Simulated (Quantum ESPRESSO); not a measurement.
# Canted and collinear textures of FeB, part 2 of 2

The moments of FeB start in several directions and relax. Which textures last, and at what energy?

Quantum ESPRESSO 7.5; PBE; plane waves with unnamed-code NC SR PBE potentials, no spin-orbit coupling.

So far, absolute magnetization (μB): step 2 (start 1: collinear parallel) 3.46; step 3 (start 2: two sublattices 120 degrees apart) 3.44.

### Step 4. Start 3: collinear alternating

Contents of pw.in:

```
&CONTROL
  calculation = 'scf'
  prefix = 'pwscf'
  outdir = './tmp'
  pseudo_dir = './pseudo'
  disk_io = 'nowf'
/
&SYSTEM
  ibrav = 0
  celldm(1) = 8
  nat = 4
  ntyp = 3
  ecutwfc = 76
  nbnd = 54
  occupations = 'smearing'
  smearing = 'mp'
  degauss = 0.01469973
  noncolin = .true.
  starting_magnetization(1) = 0.175
  angle1(1) = 0
  angle2(1) = 0
  starting_magnetization(2) = 0.175
  angle1(2) = 180
  angle2(2) = 0
  starting_magnetization(3) = 0
/
&ELECTRONS
  conv_thr = 4d-08
  electron_maxstep = 150
  mixing_beta = 0.3
/
ATOMIC_SPECIES
Fe1    55.8450 Fe.upf
Fe2    55.8450 Fe.upf
B      10.8100 B.upf
CELL_PARAMETERS alat
   0.3430918768973   -0.8957054489198    0.0000000000000
   0.3430918768973    0.8957054489198    0.0000000000000
   0.0000000000000    0.0000000000000    0.6899321625680
ATOMIC_POSITIONS crystal
Fe1     0.8542301400    0.1457698600    0.7500000000
Fe2     0.1457698600    0.8542301400    0.2500000000
B       0.5666097400    0.4333902600    0.7500000000
B       0.4333902600    0.5666097400    0.2500000000
K_POINTS automatic
6 6 6 0 0 0
```

Command:

```sh
$ OMP_NUM_THREADS=1 mpirun -n 4 pw.x -nk 4 -in pw.in > pw.out
```

The log of the run:

```text
     [... lines left out ...]
Program PWSCF v.7.5 starts
     [... lines left out ...]
     number of atoms/cell      =            4
     [... lines left out ...]
     number of electrons       =        38.00
     number of Kohn-Sham states=           54
     kinetic-energy cutoff     =      76.0000  Ry
     charge density cutoff     =     304.0000  Ry
     scf convergence threshold =      4.0E-08
     [... lines left out ...]
     Noncollinear calculation without spin-orbit
     [... lines left out ...]
      4 Sym. Ops. (no inversion) found ( 2 have fractional translation)
     [... lines left out ...]
     number of k points=    84  Methfessel-Paxton smearing, width (Ry)=  0.0147
     [... lines left out ...]
     iteration # 13     ecut=    76.00 Ry     beta= 0.30
     [... lines left out ...]
     atom number    1 relative position :    0.3431  -0.6346   0.5174
     [... lines left out ...]
     magnetization :         -0.000000    0.000000    1.182310
     [... lines left out ...]
     atom number    2 relative position :    0.3431   0.6346   0.1725
     [... lines left out ...]
     magnetization :          0.000000    0.000000   -1.182193
     [... lines left out ...]
     atom number    3 relative position :    0.3431  -0.1193   0.5174
     [... lines left out ...]
     magnetization :          0.000000   -0.000000    0.001563
     [... lines left out ...]
     atom number    4 relative position :    0.3431   0.1193   0.1725
     [... lines left out ...]
     magnetization :         -0.000000    0.000000   -0.001569
     [... lines left out ...]
     the Fermi energy is    18.1626 ev
!    total energy              =    -532.19966466 Ry
     estimated scf accuracy    <       0.00000003 Ry
     smearing contrib. (-TS)   =      -0.00032619 Ry
     [... lines left out ...]
     total magnetization       =    -0.00    -0.00     0.00 Bohr mag/cell
     absolute magnetization    =     2.60 Bohr mag/cell
     convergence has been achieved in  13 iterations
```

Elapsed: 2.3 min, on 4 MPI ranks of Arm Neoverse V1, shared host; peak memory 0.69 GiB.

Spin moment in the atom's sphere by atom:

```tsv
atom	x (μB)	y (μB)	z (μB)	size
Fe1	0.00	0.00	1.18	1.18
Fe2	0.00	0.00	-1.18	1.18
B3	0.00	0.00	0.00	0.00
B4	0.00	0.00	0.00	0.00
```

This step gave:

```yaml
smearing_term_ts: 0.004438 eV
magnetization: 0, 0, 0 μB
absolute_magnetization: 2.596 μB
final_state: antiferromagnetic
```

### Step 5. Start 4: random 2

pw.in, as its differences from that of step 4:

```diff
@@ -18,9 +18,10 @@
   noncolin = .true.
-  starting_magnetization(1) = 0.175
-  angle1(1) = 0
-  angle2(1) = 0
+  starting_magnetization(1) = 0.1749
+  angle1(1) = 22.119
+  angle2(1) = 105.883
   starting_magnetization(2) = 0.175
-  angle1(2) = 180
-  angle2(2) = 0
+  angle1(2) = 145.984
+  angle2(2) = -125.764
   starting_magnetization(3) = 0
+  nosym = .true.
 /
```

The log of the run:

```text
     [... lines left out ...]
Program PWSCF v.7.5 starts
     [... lines left out ...]
     number of atoms/cell      =            4
     [... lines left out ...]
     number of electrons       =        38.00
     number of Kohn-Sham states=           54
     kinetic-energy cutoff     =      76.0000  Ry
     charge density cutoff     =     304.0000  Ry
     scf convergence threshold =      4.0E-08
     [... lines left out ...]
     Noncollinear calculation without spin-orbit
     [... lines left out ...]
     No symmetry found
     [... lines left out ...]
     number of k points=   216  Methfessel-Paxton smearing, width (Ry)=  0.0147
     [... lines left out ...]
     iteration # 38     ecut=    76.00 Ry     beta= 0.30
     [... lines left out ...]
     atom number    1 relative position :    0.3431  -0.6346   0.5174
     [... lines left out ...]
     magnetization :          0.138399    0.495024    1.062754
     [... lines left out ...]
     atom number    2 relative position :    0.3431   0.6346   0.1725
     [... lines left out ...]
     magnetization :         -0.137328   -0.494531   -1.062518
     [... lines left out ...]
     atom number    3 relative position :    0.3431  -0.1193   0.5174
     [... lines left out ...]
     magnetization :          0.000259    0.000587    0.001088
     [... lines left out ...]
     atom number    4 relative position :    0.3431   0.1193   0.1725
     [... lines left out ...]
     magnetization :         -0.000029   -0.000528   -0.001188
     [... lines left out ...]
     the Fermi energy is    18.1624 ev
!    total energy              =    -532.19959790 Ry
     estimated scf accuracy    <       0.00000002 Ry
     smearing contrib. (-TS)   =      -0.00032409 Ry
     [... lines left out ...]
     total magnetization       =     0.00     0.00     0.00 Bohr mag/cell
     absolute magnetization    =     2.59 Bohr mag/cell
     convergence has been achieved in  38 iterations
```

Wall time 18 min (4 MPI ranks); peak memory 1.2 GiB; 74 min of CPU time.

Spin moment in the atom's sphere by atom:

```tsv
atom	x (μB)	y (μB)	z (μB)	size
Fe1	0.14	0.49	1.06	1.18
Fe2	-0.14	-0.49	-1.06	1.18
B3	0.00	0.00	0.00	0.00
B4	0.00	0.00	0.00	0.00
```

Read from the output:

- smearing term TS: 0.004409 eV
- magnetization: 0.001, 0, 0 μB
- absolute magnetization: 2.589 μB
- final state: antiferromagnetic

### Step 6. Ranking

Textures, by row:

```tsv
start	final state	energy over the lowest (meV a seeded atom)	smallest moment (μB)	largest moment (μB)	net moment (μB a cell)	angles to the first moment (degrees)
collinear parallel	ferromagnetic	0	1.578	1.578	3.134	0
two sublattices 120 degrees apart	ferromagnetic	1.198	1.573	1.573	3.131	0
collinear alternating	antiferromagnetic	69.48	1.182	1.182	0	180
random 2	antiferromagnetic	69.93	1.18	1.181	0.001203	180
```

### Step 7. Results

| Item | Value |
| --- | --- |
| lowest start | collinear parallel |
| its final state | ferromagnetic |
| its moments | 1.58 μB |
| its net moment | 3.13 μB a cell |

In words: No finished start ends non-collinear. The mesh is coarse, so differences of some ten meV can be noise where moments are itinerant. Without spin–orbit coupling only the angles between moments matter. The cell holds only so many moments, so longer spirals cannot form in it. This program evaluates a GGA otherwise when all starting moments share an axis than when they do not, so collinear and canted runs are not quite comparable. The smearing is not Fermi–Dirac, so its width is no temperature. The cutoff lies under the 90 Ry that these files are usually run at.

[Logs and program files are shortened in this print: banners, set-up blocks, solver, clock and traceback lines can be left out without a mark of their own.]

[Logs are printed without paths, hosts, clocks, repeated set-up lines and the standing remarks that a program may print on its own settings, such as how far it seeks lower states.]

[Hosts, paths, dates, database ids (printed as entryN), source tags and the programs' standing remarks are cut or masked in the printed files.]

[Where a cell is said to come from a database of computed structures, the database is the Materials Project.]
